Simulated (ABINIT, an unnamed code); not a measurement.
# NbC (Niobocarbide): from the cell to the phonon bands, part 2 of 4

Aim: the phonon dispersion of NbC (Niobocarbide), checked by a second program.

ABINIT 10.8.3; DFT PBEsol, scalar-relativistic, plane waves, PseudoDojo norm-conserving pseudopotentials.

So far. Step 3 (Relaxing the cell and atoms): The volume changes by -1.2 % in this run and stands -1.2 % from the first cell. Step 4 (Self-consistent run for the response): The cell stands at -0.77 GPa: the relaxation ran with a smoothed and higher cutoff, and the difference is a stress of the finite basis. The relaxed cell has a = 4.452 Å (conventional setting).

### Step 5. Zone-centre response

At q = 0 one unit cell holds all displacements. The response is solved for single atoms along the cell's directions, and symmetry skips those that follow from others. The crystal is treated as a metal, which screens a static field, so no field response is asked.

dfpt_gamma.abi reads:

```

# common to the responses
getwfk_filepath "gso_WFK"
kptopt 2
nqpt 1
qpt 0.0 0.0 0.0
asr 0
chneut 0

# displacements
rfphon 1
rfatpol 1 2
rfdir 1 1 1
tolvrs 1.0d-10
prtwf 0
prtpot 1

# basis, mesh and filling
ecut 37.0
ngkpt 10 10 10
nshiftk 1
shiftk 0.0 0.0 0.0
istwfk *1
occopt 7
tsmear 0.01
nband 15
nstep 100
diemac 1000000.0
prtebands 0
prtgsr 0

# cell and atoms
acell 3*1.0 Angstrom
rprim 
    0.0 2.225929222 2.225929222
    2.225929222 0.0 2.225929222
    2.225929222 2.225929222 0.0
ntypat 2
znucl 41 6
natom 2
typat 1 2
xred 
    0.0 0.0 0.0
    0.5 0.5 0.5
pp_dirpath "./pseudo"
pseudos "Nb.upf, C.upf"
```

Run with:

```
$ OMP_NUM_THREADS=1 mpirun -n 4 abinit dfpt_gamma.abi > dfpt_gamma.log
```

Numbers of over 12 decimals in the logs are rounded to 6 here.

dfpt_gamma.abo, the main output file:

```text
[banners, grids, parts of the stress and lines that vanish by symmetry left out]
- input  file    -> dfpt_gamma.abi
- output file    -> dfpt_gamma.abo
- root for input  files -> dfpt_gammai
- root for output files -> dfpt_gammao

 Symmetries : space group Fm -3 m (#225); Bravais cF (face-center cubic)
================================================================================
 Values of the parameters that define the memory need of the present run (RF).
     intxc =       0      iscf =       7    lmnmax =       6     lnmax =       6
     mgfft =      36  mpssoang =       3    mqgrid =    3001     natom =       2
  nloc_mem =       1    nspden =       1   nspinor =       1    nsppol =       1
      nsym =      48    n1xccc =    2501    ntypat =       2    occopt =       7
   xclevel =       2
-    mband =          15        mffmem =           1         mkmem =         126
-   mkqmem =         126        mk1mem =         126           mpw =        1639
      nfft =       46656          nkpt =         504
- my_mband =          15
================================================================================
================================================================================

--------------------------------------------------------------------------------
------------- Echo of variables that govern the present computation ------------
--------------------------------------------------------------------------------
-
- outvars: echo of selected default values
-   iomode0 =  0 , fftalg0 =312 , wfoptalg0 =  0
-
- outvars: echo of global parameters not present in the input file
-  max_nthreads =    1
-
 -outvars: echo values of preprocessed input variables
 [... echo left out ...]
================================================================================

 chkinp: Checking input parameters for consistency.

[...]
== DATASET  1 ==================================================================
-   mpi_nproc: 4, omp_nthreads: 1 (-1 if OMP is not activated)

--- !DatasetInfo
iteration_state: {dtset: 1, }
dimensions: {natom: 2, nkpt: 504, mband: 15, nsppol: 1, nspinor: 1, nspden: 1, mpw: 1639, }
cutoff_energies: {ecut:  37.0, pawecutdg:  -1.0, }
electrons: {nelect:   1.70000000E+01, charge:   0.00000000E+00, occopt:   7.00000000E+00, tsmear:   1.00000000E-02, }
meta: {optdriver: 1, rfphon: 1, }
...

 mkfilename: getwfk from: gso_WFK

 Real(R)+Recip(G) space primitive vectors, cartesian coordinates (Bohr,Bohr^-1):
 R(1)=  0.0000000  4.2063966  4.2063966  G(1)= -0.1188666  0.1188666  0.1188666
 R(2)=  4.2063966  0.0000000  4.2063966  G(2)=  0.1188666 -0.1188666  0.1188666
 R(3)=  4.2063966  4.2063966  0.0000000  G(3)=  0.1188666  0.1188666 -0.1188666
 Unit cell volume ucvol=  1.4885405E+02 bohr^3
 Angles (23,13,12)=  6.00000000E+01  6.00000000E+01  6.00000000E+01 degrees
 setup1 : take into account q-point for computing boxcut.

 getcut: wavevector=  0.0000  0.0000  0.0000  ngfft=  36  36  36
         ecut(hartree)=     37.000   => boxcut(ratio)=   2.21010

 getcut : COMMENT -
  Note that boxcut > 2.2 ; recall that boxcut=Gcut(box)/Gcut(sphere) = 2
  is sufficient for exact treatment of convolution.
  Such a large boxcut is a waste : you could raise ecut
  e.g. ecut=   45.181883 Hartrees makes boxcut=2

--- Pseudopotential description ------------------------------------------------
- pspini: atom type   1  psp file is ./pseudo/Nb.upf

- pspini: atom type   2  psp file is ./pseudo/C.upf

   3.40282737E+02                                ecore*ucvol(ha*bohr**3)
--------------------------------------------------------------------------------

 ==>  initialize data related to q vector <==

 The list of irreducible perturbations for this q vector is:
    1)    idir= 1    ipert=   1
    2)    idir= 1    ipert=   2

[...]
The perturbation idir=   2  ipert=   1 is
 symmetric of a previously calculated perturbation.
 So, its SCF calculation is not needed.

 The perturbation idir=   3  ipert=   1 is
 symmetric of a previously calculated perturbation.
 So, its SCF calculation is not needed.

 The perturbation idir=   2  ipert=   2 is
 symmetric of a previously calculated perturbation.
 So, its SCF calculation is not needed.

 The perturbation idir=   3  ipert=   2 is
 symmetric of a previously calculated perturbation.
 So, its SCF calculation is not needed.

--------------------------------------------------------------------------------
 Perturbation wavevector (in red.coord.)   0.000000  0.000000  0.000000
 Perturbation : displacement of atom   1   along direction   1
 Found     4 symmetries that leave the perturbation invariant.

[...]
dfpt_looppert : total number of electrons, from k and k+q
  fully or partially occupied states are    1.700000E+01 and    1.700000E+01.
 Initialisation of the first-order wave-functions :
  ireadwf=   0

--- !BeginCycle
iteration_state: {dtset: 1, }
solver: {iscf: 7, nstep: 100, nline: 4, wfoptalg: 0, }
tolerances: {tolvrs: 1.00E-10, }
...

     iter   2DEtotal(Ha)        deltaE(Ha) residm    vres2
-ETOT  1   4.827928     -1.960E+03 1.045E+01 8.189E+02
 ETOT  2   4.205221     -6.227E-01 2.317E-01 2.915E+01
 ETOT  3   4.191894     -1.333E-02 2.055E-03 2.165E+00
 ETOT  4   4.191189     -7.054E-04 7.265E-04 1.622E-02
 ETOT  5   4.191184     -4.533E-06 1.634E-05 1.746E-04
[...]
At SCF step    9       vres2   =  2.85E-12 < tolvrs=  1.00E-10 =>converged.
[...]
Mean square residual over all n,k,spin=   52.954E-14; max=  11.226E-10

 Thirteen components of 2nd-order total energy (hartree) are
 1,2,3: 0th-order hamiltonian combined with 1st-order wavefunctions
     kin0=   1.50763261E+03 eigvalue=   8.62018154E+01  local=  -1.21519127E+03
 4,5,6: 1st-order hamiltonian combined with 1st and 0th-order wfs
 loc psp =  -1.78967520E+03  Hartree=   4.77688660E+02     xc=  -1.14811039E+02
 note that "loc psp" includes a xc core correction that could be resolved
 7,8,9: eventually, occupation + non-local contributions
    edocc=   2.74870610E+02     enl0=   9.44175993E+02   enl1=  -2.13145955E+03
 1-9 gives the relaxation energy (to be shifted if some occ is /=2.0)
   erelax=  -1.96056737E+03
 10,11,12 Non-relaxation  contributions : frozen-wavefunctions and Ewald
 fr.local=   8.48151992E+02 fr.nonlo=   1.06224376E+03  Ewald=   5.17823475E+01
 13,14 Frozen wf xc core corrections (1) and (2)
 frxc 1  =  -1.62618794E+02  frxc 2 =   1.65199248E+02
 Resulting in :
 2DEtotal=    0.4191184336E+01 Ha. Also 2DEtotal=    0.114047935786E+03 eV
    (2DErelax=   -1.9605673730E+03 Ha. 2DEnonrelax=    1.9647585574E+03 Ha)
    (  non-var. 2DEtotal :    4.1911842127E+00 Ha)

[...]
Perturbation wavevector (in red.coord.)   0.000000  0.000000  0.000000
 Perturbation : displacement of atom   2   along direction   1
 Found     4 symmetries that leave the perturbation invariant.

--------------------------------------------------------------------------------

--------------------------------------------------------------------------------

 dfpt_looppert : total number of electrons, from k and k+q
  fully or partially occupied states are    1.700000E+01 and    1.700000E+01.
 Initialisation of the first-order wave-functions :
  ireadwf=   0

--- !BeginCycle
iteration_state: {dtset: 1, }
solver: {iscf: 7, nstep: 100, nline: 4, wfoptalg: 0, }
tolerances: {tolvrs: 1.00E-10, }
...

     iter   2DEtotal(Ha)        deltaE(Ha) residm    vres2
-ETOT  1   5.350638     -5.488E+02 2.274E+00 4.424E+03
[...]
ETOT  8   4.193426     -2.311E-10 1.197E-07 2.500E-09
 ETOT  9   4.193426     -1.137E-13 7.109E-09 1.090E-11

 At SCF step    9       vres2   =  1.09E-11 < tolvrs=  1.00E-10 =>converged.
[...]
Mean square residual over all n,k,spin=   37.839E-13; max=  71.093E-10

 Thirteen components of 2nd-order total energy (hartree) are
 1,2,3: 0th-order hamiltonian combined with 1st-order wavefunctions
     kin0=   5.69206408E+02 eigvalue=  -4.43210269E+01  local=  -1.88313879E+02
 4,5,6: 1st-order hamiltonian combined with 1st and 0th-order wfs
 loc psp =  -2.33066290E+02  Hartree=   5.50485825E+01     xc=  -1.68591889E+01
 note that "loc psp" includes a xc core correction that could be resolved
 7,8,9: eventually, occupation + non-local contributions
    edocc=   1.69657882E+01     enl0=   1.58237228E+02   enl1=  -8.66861535E+02
 1-9 gives the relaxation energy (to be shifted if some occ is /=2.0)
   erelax=  -5.49963913E+02
 10,11,12 Non-relaxation  contributions : frozen-wavefunctions and Ewald
 fr.local=   6.55361172E+01 fr.nonlo=   4.38657540E+02  Ewald=   5.17823475E+01
 13,14 Frozen wf xc core corrections (1) and (2)
 frxc 1  =  -1.57084633E+01  frxc 2 =   1.38897979E+01
 Resulting in :
 2DEtotal=    0.4193426421E+01 Ha. Also 2DEtotal=    0.114108946034E+03 eV
    (2DErelax=   -5.4996391262E+02 Ha. 2DEnonrelax=    5.5415733904E+02 Ha)
    (  non-var. 2DEtotal :    4.1934265817E+00 Ha)

[...]
---- first-order wavefunction calculations are completed ----

 ==> Compute Derivative Database <==

 [... matrices left out ...]
  Phonon wavevector (reduced coordinates) :  0.00000  0.00000  0.00000
 Phonon energies in Hartree :
   2.580825E-05  2.580825E-05  2.580825E-05  2.472030E-03  2.472030E-03
   2.472030E-03
 Phonon frequencies in cm-1    :
-  5.664256E+00  5.664256E+00  5.664256E+00  5.425478E+02  5.425478E+02
-  5.425478E+02

== END DATASET(S) ==============================================================
================================================================================

 -outvars: echo values of variables after computation
            acell      1.8897261259E+00  1.8897261259E+00  1.8897261259E+00 Bohr
           etotal      4.1934264209E+00
            fcart      0.0000000000E+00  0.0000000000E+00  0.0000000000E+00
           strten      0.0000000000E+00  0.0000000000E+00  0.0000000000E+00
================================================================================
```

Numbers from this step:

* largest acoustic frequency at the zone centre before the sum rule: 5.66 cm⁻¹
* highest optical zone-centre mode (no LO-TO term): 542.5 cm⁻¹
* lowest optical zone-centre mode: 542.5 cm⁻¹

The acoustic modes at Γ come out as far as 5.7 cm⁻¹ from zero, where they should vanish, a small numerical error.

### Step 6. Linear response on the mesh

Linear response treats each wavevector of the 2×2×2 mesh in the unit cell; the first-order potentials are kept for the electron-phonon matrix elements.

dfpt_q.abi reads:

```
ndtset 2

# wavevectors
qpt1 0.5 0.0 0.0
qpt2 0.5 0.5 0.0

# displacements
getwfk_filepath "gso_WFK"
getwfq_filepath "gso_WFK"
kptopt 3
nqpt 1
rfphon 1
rfatpol 1 2
rfdir 1 1 1
tolvrs 1.0d-10
prtwf 0
prtpot 1

# basis, mesh and filling
ecut 37.0
ngkpt 10 10 10
nshiftk 1
shiftk 0.0 0.0 0.0
istwfk *1
occopt 7
tsmear 0.01
nband 15
nstep 100
diemac 1000000.0
prtebands 0
prtgsr 0

# cell and atoms
acell 3*1.0 Angstrom
rprim 
    0.0 2.225929222 2.225929222
    2.225929222 0.0 2.225929222
    2.225929222 2.225929222 0.0
ntypat 2
znucl 41 6
natom 2
typat 1 2
xred 
    0.0 0.0 0.0
    0.5 0.5 0.5
pp_dirpath "./pseudo"
pseudos "Nb.upf, C.upf"
```

Run with:

```
$ OMP_NUM_THREADS=1 mpirun -n 4 abinit dfpt_q.abi > dfpt_q.log
```

dfpt_q.abo, the main output file:

```text
[banners, grids, parts of the stress and lines that vanish by symmetry left out]
- input  file    -> dfpt_q.abi
- output file    -> dfpt_q.abo
- root for input  files -> dfpt_qi
[...]
DATASET    1 : space group Fm -3 m (#225); Bravais cF (face-center cubic)
[...]
nfft =       46656          nkpt =        1000
[...]
DATASET    2 : space group Fm -3 m (#225); Bravais cF (face-center cubic)
[...]
nfft =       46656          nkpt =        1000
[...]
== DATASET  1 ==================================================================
[...]
cutoff_energies: {ecut:  37.0, pawecutdg:  -1.0, }
[...]
Perturbation : displacement of atom   1   along direction   1
[...]
-ETOT  1   6.661843     -2.272E+03 1.024E+01 2.865E+04
 ETOT  2   7.163309      5.015E-01 1.031E-01 3.144E+04
 ETOT  3   2.895780     -4.268E+00 5.156E-03 1.028E+02
 ETOT  4   2.881543     -1.424E-02 1.800E-04 4.502E-01
 ETOT  5   2.881465     -7.798E-05 5.143E-06 4.052E-03
[...]
At SCF step   12       vres2   =  4.74E-12 < tolvrs=  1.00E-10 =>converged.
[...]
Perturbation : displacement of atom   1   along direction   2
[...]
-ETOT  1   2.257264     -1.986E+03 1.057E+01 2.056E+02
[...]
At SCF step    9       vres2   =  2.36E-12 < tolvrs=  1.00E-10 =>converged.
[...]
Perturbation : displacement of atom   2   along direction   1
[...]
-ETOT  1   12.308000319488     -5.715E+02 1.727E+00 5.630E+04
[...]
At SCF step   11       vres2   =  6.56E-12 < tolvrs=  1.00E-10 =>converged.
[...]
Perturbation : displacement of atom   2   along direction   2
[...]
-ETOT  1   7.126896     -5.492E+02 1.728E+00 5.536E+03
[...]
At SCF step   10       vres2   =  9.93E-11 < tolvrs=  1.00E-10 =>converged.
[...]
Phonon wavevector (reduced coordinates) :  0.50000  0.00000  0.00000
 Phonon energies in Hartree :
[...]
Phonon frequencies in cm-1    :
-  1.189709E+02  1.189709E+02  1.663103E+02  5.992877E+02  5.992877E+02
-  6.618308E+02
[...]
== DATASET  2 ==================================================================
[...]
cutoff_energies: {ecut:  37.0, pawecutdg:  -1.0, }
[...]
Perturbation : displacement of atom   1   along direction   1
[...]
-ETOT  1   8.269444     -2.168E+03 1.013E+01 5.403E+03
[...]
At SCF step   11       vres2   =  1.45E-11 < tolvrs=  1.00E-10 =>converged.
[...]
Perturbation : displacement of atom   2   along direction   1
[...]
-ETOT  1   7.707482     -5.665E+02 2.448E+00 1.852E+04
[...]
ETOT 10   5.264739     -1.694E-10 8.828E-10 5.540E-10
 ETOT 11   5.264739     -5.343E-12 6.846E-11 1.439E-11
 At SCF step   11       vres2   =  1.44E-11 < tolvrs=  1.00E-10 =>converged.
[...]
Phonon wavevector (reduced coordinates) :  0.50000  0.50000  0.00000
 Phonon energies in Hartree :
[...]
Phonon frequencies in cm-1    :
-  2.094391E+02  2.094391E+02  2.446017E+02  5.560946E+02  5.560946E+02
-  5.966490E+02
[...]
strten1     0.0000000000E+00  0.0000000000E+00  0.0000000000E+00
           strten2     0.0000000000E+00  0.0000000000E+00  0.0000000000E+00
================================================================================
```

Read from the output:

```yaml
lowest_mode_on_the_q_mesh_acoustic_ones_at_the_zone_centre_apart: 119.0 cm⁻¹
```

Frequencies (cm⁻¹) before the sum rule at the irreducible wavevectors but Γ, which is solved apart; negative means imaginary. Frequencies by wavevector:

| q (fractions) | star | mode 1 | mode 2 | mode 3 | mode 4 | mode 5 | mode 6 |
| --- | --- | --- | --- | --- | --- | --- | --- |
| 0.5 0 0 | 4 | 119 | 119 | 166.3 | 599.3 | 599.3 | 661.8 |
| 0.5 0.5 0 | 3 | 209.4 | 209.4 | 244.6 | 556.1 | 556.1 | 596.6 |

(Continued in part 3 of 4.)

[Host names and launcher messages were left out of these logs when they were recorded.]

[Logs are printed without paths, hosts, clocks, repeated set-up lines and the standing remarks that a program may print on its own settings, such as how far it seeks lower states.]

[Hosts, paths, dates, database ids (printed as entryN), source tags and the programs' standing remarks are cut or masked in the printed files.]
